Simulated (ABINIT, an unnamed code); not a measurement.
# Li2O (Fm-3m): G0W0 with ABINIT, start to end, part 2 of 3

Aim: the G0W0 gap of Li2O (Fm-3m) on LDA, step by step.

ABINIT 10.8.3.22 (patched build); LDA and many-body steps on it, plane waves. Known limits of the many-body steps: not at the basis limit; coarse k mesh.

So far. Step 2 (Ground state): The gap is indirect, with the least direct gap 0.47 eV higher.

### Step 3. Bands along the symmetry lines

Level of this step: DFT, LDA, plane waves, norm-conserving pseudopotentials (ABINIT).

The cheap functional maps the bands first; the places of the edges decide which points the dearer methods must see.

File run.abi:

```
acell 3*1.0 Angstrom
rprim 
  -0.000000000000 2.305000000000 2.305000000000
  2.305000000000 0.000000000000 2.305000000000
  2.305000000000 2.305000000000 -0.000000000000
ntypat 2
znucl 3 8
natom 3
typat 1 1 2
xred 
  0.250000000000 0.250000000000 0.250000000000
  0.750000000000 0.750000000000 0.750000000000
  0.000000000000 0.000000000000 0.000000000000
pp_dirpath "pseudos"
pseudos "Li.upf, O.upf"
ecut 36
iscf -2
irdden 1
kptopt 0
nkpt 50
kpt 
  0.00000000 0.00000000 0.00000000
  0.06250000 0.00000000 0.06250000
  0.12500000 0.00000000 0.12500000
  0.18750000 0.00000000 0.18750000
  0.25000000 0.00000000 0.25000000
  0.31250000 0.00000000 0.31250000
  0.37500000 0.00000000 0.37500000
  0.43750000 0.00000000 0.43750000
  0.50000000 0.00000000 0.50000000
  0.51562500 0.03125000 0.51562500
  0.53125000 0.06250000 0.53125000
  0.54687500 0.09375000 0.54687500
  0.56250000 0.12500000 0.56250000
  0.57812500 0.15625000 0.57812500
  0.59375000 0.18750000 0.59375000
  0.60937500 0.21875000 0.60937500
  0.62500000 0.25000000 0.62500000
  0.37500000 0.37500000 0.75000000
  0.32812500 0.32812500 0.65625000
  0.28125000 0.28125000 0.56250000
  0.23437500 0.23437500 0.46875000
  0.18750000 0.18750000 0.37500000
  0.14062500 0.14062500 0.28125000
  0.09375000 0.09375000 0.18750000
  0.04687500 0.04687500 0.09375000
  0.00000000 0.00000000 0.00000000
  0.06250000 0.06250000 0.06250000
  0.12500000 0.12500000 0.12500000
  0.18750000 0.18750000 0.18750000
  0.25000000 0.25000000 0.25000000
  0.31250000 0.31250000 0.31250000
  0.37500000 0.37500000 0.37500000
  0.43750000 0.43750000 0.43750000
  0.50000000 0.50000000 0.50000000
  0.50000000 0.46875000 0.53125000
  0.50000000 0.43750000 0.56250000
  0.50000000 0.40625000 0.59375000
  0.50000000 0.37500000 0.62500000
  0.50000000 0.34375000 0.65625000
  0.50000000 0.31250000 0.68750000
  0.50000000 0.28125000 0.71875000
  0.50000000 0.25000000 0.75000000
  0.50000000 0.21875000 0.71875000
  0.50000000 0.18750000 0.68750000
  0.50000000 0.15625000 0.65625000
  0.50000000 0.12500000 0.62500000
  0.50000000 0.09375000 0.59375000
  0.50000000 0.06250000 0.56250000
  0.50000000 0.03125000 0.53125000
  0.50000000 0.00000000 0.50000000
istwfk *1
nband 13
nbdbuf 2
tolwfr 1e-08
nstep 40
prtwf 0
prtvol 0
indata_prefix "in"
outdata_prefix "out"
tmpdata_prefix "tmp"
```

Run with:

```sh
$ abinit run.abi > log
```

Numbers of over 12 decimals in the logs are rounded to 6 here.

Output:

```text
.Version 10.8.3.22 of ABINIT. v10.8.2 released Aug 2026.

 Symmetries : space group Fm -3 m (#225); Bravais cF (face-center cubic)
[... echo of the input left out ...]
== DATASET  1 ==================================================================
-   mpi_nproc: 1, omp_nthreads: -1 (-1 if OMP is not activated)

--- !DatasetInfo
iteration_state: {dtset: 1, }
dimensions: {natom: 3, nkpt: 50, mband: 13, nsppol: 1, nspinor: 1, nspden: 1, mpw: 1727, }
cutoff_energies: {ecut:  36.0, pawecutdg:  -1.0, }
electrons: {nelect:   1.20000000E+01, charge:   0.00000000E+00, occopt:   1.00000000E+00, tsmear:   1.00000000E-02, }

 Real(R)+Recip(G) space primitive vectors, cartesian coordinates (Bohr,Bohr^-1):
 R(1)=  0.0000000  4.3558187  4.3558187  G(1)= -0.1147890  0.1147890  0.1147890
 R(2)=  4.3558187  0.0000000  4.3558187  G(2)=  0.1147890 -0.1147890  0.1147890
 R(3)=  4.3558187  4.3558187  0.0000000  G(3)=  0.1147890  0.1147890 -0.1147890
 Unit cell volume ucvol=  1.6528726E+02 bohr^3
 Angles (23,13,12)=  6.00000000E+01  6.00000000E+01  6.00000000E+01 degrees

 getcut: wavevector=  0.0000  0.0000  0.0000  ngfft=  36  36  36
         ecut(hartree)=     36.000   => boxcut(ratio)=   2.16372

--- Pseudopotential description ------------------------------------------------
- Li Generated using ONCVPSP code by D. R. Hamann
-  3.00000   3.00000  180309                  znucl, zion, pspdat
12 -1012 1 -1 1944                            pspcod,pspxc,lmax,lloc,mmax
     nproj     2     2     0
  pspatm : epsatm=    2.61415252
         --- l  ekb(1:nproj) -->
             0   -4.854561   -1.448487
             1   -2.179236   -0.444438
 pspatm: atomic psp has been read  and splines computed

- O Generated using ONCVPSP code by D. R. Hamann
-  8.00000   6.00000  201201                  znucl, zion, pspdat
12 -1012 2 -1 926                             pspcod,pspxc,lmax,lloc,mmax
     nproj     2     2     1
  pspatm : epsatm=    6.27558587
         --- l  ekb(1:nproj) -->
             0    6.026028    0.816167
[...]
2   -1.033686
 pspatm: atomic psp has been read  and splines computed

--------------------------------------------------------------------------------

================================================================================
 prteigrs : about to open file out_EIG
 Non-SCF case, kpt    1 (  0.00000  0.00000  0.00000), residuals and eigenvalues=
  1.59E-09  6.11E-09  3.50E-09  1.27E-09  3.05E-09  6.98E-09  4.40E-09  5.55E-10
  1.19E-09  5.06E-09  2.50E-09  9.00E-09  2.28E-09
 -1.5168E+00 -1.5030E+00 -5.3255E-01  2.1147E-02  2.1147E-02  2.1147E-02
  2.1616E-01  4.4960E-01  4.4960E-01  4.4960E-01  7.1287E-01  7.1287E-01
  7.1287E-01
 Non-SCF case, kpt    2 (  0.06250  0.00000  0.06250), residuals and eigenvalues=
  1.40E-09  5.60E-09  3.92E-09  1.45E-09  1.50E-09  9.97E-09  4.67E-10  8.07E-10
  8.69E-09  2.63E-09  9.74E-09  3.84E-09  5.81E-08
[...]
5.71E-09  6.55E-10  1.86E-09  5.66E-09  5.36E-08
[...]
7.5010E-01
[...]
Non-SCF case, kpt   49 (  0.50000  0.03125  0.53125), residuals and eigenvalues=
[...]
8.6572E-01
 Non-SCF case, kpt   50 (  0.50000  0.00000  0.50000), residuals and eigenvalues=
[...]
-1.5114E+00 -1.5069E+00 -5.2318E-01 -3.7414E-02 -3.1476E-02 -3.1476E-02
  1.9903E-01  5.1050E-01  5.1050E-01  5.5866E-01  5.9773E-01  7.5309E-01
  8.7409E-01

--- !ResultsGS
iteration_state: {dtset: 1, }
comment   : Summary of ground state results
lattice_vectors:
- [ -0.0000000,   4.3558187,   4.3558187, ]
- [  4.3558187,   0.0000000,   4.3558187, ]
- [  4.3558187,   4.3558187,  -0.0000000, ]
lattice_lengths: [   6.16006,    6.16006,    6.16006, ]
lattice_angles: [ 60.000,  60.000,  60.000, ] # degrees, (23, 13, 12)
lattice_volume:   1.6528726E+02
convergence: {deltae:  0.000E+00, res2:  0.000E+00, residm:  9.969E-09, diffor:  0.000E+00, }
etotal    :  -3.08752226E+01
entropy   :   0.00000000E+00
fermie    :   2.11466889E-02
cartesian_stress_tensor: null
pressure_GPa: null
xred      :
- [  2.5000E-01,   2.5000E-01,   2.5000E-01, Li]
- [  7.5000E-01,   7.5000E-01,   7.5000E-01, Li]
- [  0.0000E+00,   0.0000E+00,   0.0000E+00,  O]
cartesian_forces: null
force_length_stats: {min: null, max: null, mean: null, }

 Integrated electronic density in atomic spheres:
 ------------------------------------------------
 Atom  Sphere_radius  Integrated_density
[...]
================================================================================

 ----iterations are completed or convergence reached----

 Mean square residual over all n,k,spin=   32.514E-10; max=  99.688E-10
 reduced coordinates (array xred) for    3 atoms
[...]
0.750000000000      0.750000000000      0.750000000000
       0.000000000000      0.000000000000      0.000000000000

 cartesian coordinates (angstrom) at end:
    1      1.152500     1.152500     1.152500
    2      3.457500     3.457500     3.457500
    3      0.000000     0.000000     0.000000
 length scales=  1.889726125908  1.889726125908  1.889726125908 bohr
              =  1.000000000000  1.000000000000  1.000000000000 angstroms
 prteigrs : about to open file out_EIG
 Eigenvalues (hartree) for nkpt=  50  k points:
 kpt#   1, nband= 13, wtk=  1.00000, kpt=  0.0000  0.0000  0.0000 (reduced coord)
[...]
kpt#   2, nband= 13, wtk=  1.00000, kpt=  0.0625  0.0000  0.0625 (reduced coord)
[...]
kpt#   3, nband= 13, wtk=  1.00000, kpt=  0.1250  0.0000  0.1250 (reduced coord)
[...]
kpt#  49, nband= 13, wtk=  1.00000, kpt=  0.5000  0.0313  0.5313 (reduced coord)
  -1.51131   -1.50691   -0.52316   -0.03734   -0.03220   -0.03152    0.20138    0.50651
   0.51098    0.55819    0.59903    0.75668    0.86572
 kpt#  50, nband= 13, wtk=  1.00000, kpt=  0.5000  0.0000  0.5000 (reduced coord)
  -1.51135   -1.50687   -0.52318   -0.03741   -0.03148   -0.03148    0.19903    0.51050
   0.51050    0.55866    0.59773    0.75309    0.87409

== END DATASET(S) ==============================================================
================================================================================

 -outvars: echo values of variables after computation  --------
            nband          13
             nkpt          50
          spgroup         225
 [... the other variables as echoed above ...]

 Calculation completed.
```

This step gave:

| Property | Result |
| --- | --- |
| gap | 4.840 eV |
| k of the valence top | 0, 0, 0 |
| k of the conduction bottom | 0.5, 0, 0.5 |
| least direct gap | 5.306 eV |

The gap is 4.840 eV, as in the run before at this level.

The electronic bands at the labelled points (eV, zero at the top of the highest filled band; v1 is the highest filled band, c1 the lowest empty one):

```tsv
point	v4	v3	v2	v1	c1	c2	c3	c4
Γ	-15.07	0.00	0.00	0.00	5.31	11.66	11.66	11.66
halfway	-14.94	-1.06	-0.77	-0.77	6.04	12.32	12.32	13.36
X	-14.81	-1.59	-1.43	-1.43	4.84	13.32	13.32	14.63
halfway	-14.81	-1.66	-1.58	-1.35	5.32	12.70	13.24	14.52
U	-14.80	-2.07	-1.52	-1.13	6.43	11.46	13.09	14.21
jump to K	-14.80	-2.07	-1.52	-1.13	6.43	11.46	13.09	14.21
halfway	-14.93	-1.74	-0.81	-0.24	7.04	10.93	12.53	13.59
Γ	-15.07	0.00	0.00	0.00	5.31	11.66	11.66	11.66
halfway	-14.97	-1.57	-0.25	-0.25	6.67	11.54	12.16	12.16
L	-14.85	-2.81	-0.46	-0.46	9.12	9.76	11.84	11.84
halfway	-14.82	-2.50	-1.02	-0.84	7.84	10.14	12.87	13.26
W	-14.80	-1.89	-1.51	-1.51	7.07	10.25	13.97	13.97
halfway	-14.80	-1.67	-1.57	-1.45	5.75	11.92	13.51	14.43
X	-14.81	-1.59	-1.43	-1.43	4.84	13.32	13.32	14.63
```

The electronic bands as a text plot (rows in eV, shown from -8.0 to 10.8 only):

```
   10.4 |                  +++++               ++     +++++++
    9.7 |                                        +++++
    8.9 |                                       +++++
    8.1 |                   ++                 +     ++
    7.3 |                  +  +++            ++        +++++
    6.5 |                 +      ++        ++               +
    5.7 | ++++++++      ++         +++  +++                  ++
    5.0 |+        ++++++              ++                       ++
    4.2 |
    3.4 |
    2.6 |
    1.8 |
    1.0 |
    0.2 |**                      **********
   -0.5 |  *****           ***********   **************
   -1.3 |     ****************** **        **         ***********
   -2.1 |               *********            ***      *******
   -2.9 |                                       ******
   -3.7 |
   -4.5 |
   -5.3 |
   -6.0 |
   -6.8 |
   -7.6 |
         Γ           X  U|K            Γ         L        W     X
```

### Step 4. Empty states on the mesh, 4×4×4 mesh, 85 bands

The sums over transitions need many empty states on a uniform mesh; this step solves for them.

File run.abi:

```
acell 3*1.0 Angstrom
rprim 
  -0.000000000000 2.305000000000 2.305000000000
  2.305000000000 0.000000000000 2.305000000000
  2.305000000000 2.305000000000 -0.000000000000
ntypat 2
znucl 3 8
natom 3
typat 1 1 2
xred 
  0.250000000000 0.250000000000 0.250000000000
  0.750000000000 0.750000000000 0.750000000000
  0.000000000000 0.000000000000 0.000000000000
pp_dirpath "pseudos"
pseudos "Li.upf, O.upf"
ecut 36
ngkpt 4 4 4
nshiftk 1
shiftk 0 0 0
kptopt 1
chksymbreak 0
iscf -2
irdden 1
istwfk *1
nband 85
nbdbuf 6
tolwfr 1e-09
nstep 60
prtvol 0
indata_prefix "in"
outdata_prefix "out"
tmpdata_prefix "tmp"
```

Run with:

```sh
$ abinit run.abi > log
```

Output:

```text
.Version 10.8.3.22 of ABINIT. v10.8.2 released Aug 2026.

 Symmetries : space group Fm -3 m (#225); Bravais cF (face-center cubic)
[... echo of the input left out ...]
== DATASET  1 ==================================================================
-   mpi_nproc: 1, omp_nthreads: -1 (-1 if OMP is not activated)

--- !DatasetInfo
iteration_state: {dtset: 1, }
dimensions: {natom: 3, nkpt: 8, mband: 85, nsppol: 1, nspinor: 1, nspden: 1, mpw: 1724, }
cutoff_energies: {ecut:  36.0, pawecutdg:  -1.0, }
electrons: {nelect:   1.20000000E+01, charge:   0.00000000E+00, occopt:   1.00000000E+00, tsmear:   1.00000000E-02, }

 Real(R)+Recip(G) space primitive vectors, cartesian coordinates (Bohr,Bohr^-1):
 R(1)=  0.0000000  4.3558187  4.3558187  G(1)= -0.1147890  0.1147890  0.1147890
 R(2)=  4.3558187  0.0000000  4.3558187  G(2)=  0.1147890 -0.1147890  0.1147890
 R(3)=  4.3558187  4.3558187  0.0000000  G(3)=  0.1147890  0.1147890 -0.1147890
 Unit cell volume ucvol=  1.6528726E+02 bohr^3
 Angles (23,13,12)=  6.00000000E+01  6.00000000E+01  6.00000000E+01 degrees

 getcut: wavevector=  0.0000  0.0000  0.0000  ngfft=  36  36  36
         ecut(hartree)=     36.000   => boxcut(ratio)=   2.16372

--- Pseudopotential description ------------------------------------------------
- Li Generated using ONCVPSP code by D. R. Hamann
-  3.00000   3.00000  180309                  znucl, zion, pspdat
12 -1012 1 -1 1944                            pspcod,pspxc,lmax,lloc,mmax
     nproj     2     2     0
  pspatm : epsatm=    2.61415252
         --- l  ekb(1:nproj) -->
             0   -4.854561   -1.448487
             1   -2.179236   -0.444438
 pspatm: atomic psp has been read  and splines computed

- O Generated using ONCVPSP code by D. R. Hamann
-  8.00000   6.00000  201201                  znucl, zion, pspdat
12 -1012 2 -1 926                             pspcod,pspxc,lmax,lloc,mmax
     nproj     2     2     1
  pspatm : epsatm=    6.27558587
         --- l  ekb(1:nproj) -->
             0    6.026028    0.816167
[...]
2   -1.033686
 pspatm: atomic psp has been read  and splines computed

--------------------------------------------------------------------------------

================================================================================
 prteigrs : about to open file out_EIG
 Non-SCF case, kpt    1 (  0.00000  0.00000  0.00000), residuals and eigenvalues=
  5.45E-10  5.29E-10  5.53E-11  5.39E-11  7.82E-11  9.05E-11  9.19E-11  6.02E-11
  7.01E-11  4.81E-10  2.68E-11  1.87E-10  6.49E-10  1.77E-10  4.01E-10  5.69E-11
  3.22E-10  6.43E-10  2.87E-10  2.13E-10  2.30E-10  3.47E-10  9.94E-10  2.99E-10
[...]
6.84E-10  7.65E-07  1.21E-06  2.54E-06  1.36E-05
 -1.5168E+00 -1.5030E+00 -5.3255E-01  2.1147E-02  2.1147E-02  2.1147E-02
  2.1616E-01  4.4960E-01  4.4960E-01  4.4960E-01  7.1287E-01  7.1287E-01
  7.1287E-01  8.0282E-01  8.0282E-01  1.0361E+00  1.0361E+00  1.0361E+00
[...]
4.1830E+00  4.4425E+00  4.4425E+00  4.5288E+00  4.5288E+00  4.5288E+00
  4.5334E+00  4.5334E+00  4.5334E+00  4.5962E+00  4.5962E+00  4.5962E+00
  4.6024E+00
 prteigrs : prtvol=0 or 1, do not print more k-points.

--- !ResultsGS
iteration_state: {dtset: 1, }
comment   : Summary of ground state results
lattice_vectors:
- [ -0.0000000,   4.3558187,   4.3558187, ]
- [  4.3558187,   0.0000000,   4.3558187, ]
- [  4.3558187,   4.3558187,  -0.0000000, ]
lattice_lengths: [   6.16006,    6.16006,    6.16006, ]
lattice_angles: [ 60.000,  60.000,  60.000, ] # degrees, (23, 13, 12)
lattice_volume:   1.6528726E+02
convergence: {deltae:  0.000E+00, res2:  0.000E+00, residm:  9.944E-10, diffor:  0.000E+00, }
etotal    :  -3.08752226E+01
entropy   :   0.00000000E+00
fermie    :   2.11466889E-02
cartesian_stress_tensor: null
pressure_GPa: null
xred      :
- [  2.5000E-01,   2.5000E-01,   2.5000E-01, Li]
- [  7.5000E-01,   7.5000E-01,   7.5000E-01, Li]
- [  0.0000E+00,   0.0000E+00,   0.0000E+00,  O]
cartesian_forces: null
force_length_stats: {min: null, max: null, mean: null, }

 Integrated electronic density in atomic spheres:
 ------------------------------------------------
 Atom  Sphere_radius  Integrated_density
[...]
================================================================================

 ----iterations are completed or convergence reached----

 Mean square residual over all n,k,spin=   34.772E-11; max=  99.441E-11
 reduced coordinates (array xred) for    3 atoms
[...]
0.750000000000      0.750000000000      0.750000000000
       0.000000000000      0.000000000000      0.000000000000

 cartesian coordinates (angstrom) at end:
    1      1.152500     1.152500     1.152500
    2      3.457500     3.457500     3.457500
    3      0.000000     0.000000     0.000000
 length scales=  1.889726125908  1.889726125908  1.889726125908 bohr
              =  1.000000000000  1.000000000000  1.000000000000 angstroms
 prteigrs : about to open file out_EIG
 Eigenvalues (hartree) for nkpt=   8  k points:
 kpt#   1, nband= 85, wtk=  0.01563, kpt=  0.0000  0.0000  0.0000 (reduced coord)
[...]
3.77646    3.77646    3.86416    3.86416    3.86416    4.15636    4.15636    4.15636
   4.18304    4.44255    4.44255    4.52876    4.52876    4.52876    4.53340    4.53340
   4.53340    4.59619    4.59619    4.59620    4.60237
 prteigrs : prtvol=0 or 1, do not print more k-points.

== END DATASET(S) ==============================================================
================================================================================

 -outvars: echo values of variables after computation  --------
            nband          85
             nkpt           8
          spgroup         225
 [... the other variables as echoed above ...]

 Calculation completed.
```

Numbers from this step:

| Quantity | Value |
| --- | --- |
| gap | 4.840 eV |
| k of the valence top | 0, 0, 0 |
| k of the conduction bottom | 0.5, 0.5, 0 |
| least direct gap | 5.306 eV |
| k points computed | 8 |
| lowest point of the top converged band, above the valence top | 109.9971 eV |

On this mesh the gap is 4.840 eV.

### Step 5. Screening, 4×4×4 mesh, 79 bands, screening to 217.7 eV

The RPA dielectric matrix is built and inverted for each q.

This step: RPA screening on LDA, plane waves, norm-conserving pseudopotentials.

run.abi, as its differences from that of step 4:

```diff
@@ -21,10 +21,11 @@
 chksymbreak 0
-iscf -2
-irdden 1
 istwfk *1
-nband 85
-nbdbuf 6
-tolwfr 1e-09
-nstep 60
-prtvol 0
+occopt 1
+irdwfk 1
+optdriver 3
+nband 79
+ecuteps 8
+inclvkb 2
+awtr 1
+symchi 1
 indata_prefix "in"
```

Run with:

```sh
$ abinit run.abi > log
```

Output:

```text
.Version 10.8.3.22 of ABINIT. v10.8.2 released Aug 2026.

 Symmetries : space group Fm -3 m (#225); Bravais cF (face-center cubic)
[... echo of the input left out ...]
== DATASET  1 ==================================================================
-   mpi_nproc: 1, omp_nthreads: -1 (-1 if OMP is not activated)

--- !DatasetInfo
iteration_state: {dtset: 1, }
dimensions: {natom: 3, nkpt: 8, mband: 79, nsppol: 1, nspinor: 1, nspden: 1, mpw: 1724, }
cutoff_energies: {ecut:  36.0, pawecutdg:  -1.0, }
electrons: {nelect:   1.20000000E+01, charge:   0.00000000E+00, occopt:   1.00000000E+00, tsmear:   1.00000000E-02, }

 SCREENING: Calculation of the susceptibility and dielectric matrices

 Based on a program developped by R.W. Godby, V. Olevano, G. Onida, and L. Reining.
 Incorporated in ABINIT by V. Olevano, G.-M. Rignanese, and M. Torrent.
.Using double precision arithmetic ; gwpc =  8

[... cell and pseudopotentials left out ...]
--------------------------------------------------------------------------------

 ==== K-mesh for the wavefunctions ====
 Number of points in the irreducible wedge :     8
[... list of points left out ...]
 Together with 48 symmetry operations and time-reversal symmetry
 yields    64 points in the full Brillouin Zone.

 ==== Q-mesh for the screening function ====
 Number of points in the irreducible wedge :     8
[... list of points left out ...]
 Together with 48 symmetry operations and time-reversal symmetry
 yields    64 points in the full Brillouin Zone.

 setmesh: FFT mesh size selected  =    24x   24x   24
          total number of points  =        13824

 vcoul_init : cutoff-mode = AUXILIARY_FUNCTION
 q-points for optical limit:   1
     1)      0.000010    0.000020    0.000030

- screening: taking advantage of time-reversal symmetry
- Maximum band index for partially occupied states nbvw = 6
- Remaining bands to be divided among processors   nbcw = 73
- Number of bands treated by each node ~73

 Number of electrons calculated from density =   12.0000; Expected =   12.0000
 average of density, n =  0.072601
 r_s =    1.4870
 omega_plasma =   25.9912 [eV]

 calculating chi0 at frequencies [eV] :
  1    0.000000E+00    0.000000E+00
  2    0.000000E+00    2.599121E+01

--------------------------------------------------------------------------------
  q-point number  1        q = ( 0.000000, 0.000000, 0.000000) [r.l.u.]
--------------------------------------------------------------------------------
[... chi0 elements left out ...]
 For q-point:  0.000010 0.000020 0.000030
  dielectric constant =   2.8265
  dielectric constant without local fields =   3.0944

  Average fulfillment of the sum rule on Im[epsilon] for q-point    1 :     73.62  [%]
[... wings left out ...]
  q-point number  2        q = ( 0.250000, 0.000000, 0.000000) [r.l.u.]
--------------------------------------------------------------------------------
[... chi0 elements left out ...]
  Average fulfillment of the sum rule on Im[epsilon] for q-point    2 :     85.50  [%]

 [... 6 further q-points ...]
```

Numbers from this step:

```yaml
eps_infinity_with_local_fields_on_this_mesh_along_the_program_s_q_direction: 2.826
the_same_without_local_fields: 3.094
plasma_frequency: 25.99 eV
plane_waves_in_the_screening_matrix: 169
```

Local fields lower ε∞ by 9 %. On a Γ-centred mesh this coarse the value itself is usually too large, while a short band sum pulls it down.

(Part 2 of 3 ends here.)

[Paths, hosts, dates, memory and timing lines, banners, echoed tables and standing remarks are left out of the program output.]

[Logs are printed without paths, hosts, clocks, repeated set-up lines and the standing remarks that a program may print on its own settings, such as how far it seeks lower states.]

[Runs of the session that timed out or met a known fault of the program may be left out.]

[Hosts, paths, dates, database ids (printed as entryN), source tags and the programs' standing remarks are cut or masked in the printed files.]

[G0W0 gaps are taken among the corrected bands and points alone; a level outside them can change the order at an edge.]

[Where the unnamed code stands beside ABINIT at settings called matched, ABINIT's density can come from a denser mesh and the files from another edition; pairs whose starting gaps differed by over 0.03 eV were left out, so agreement reads better than it is.]
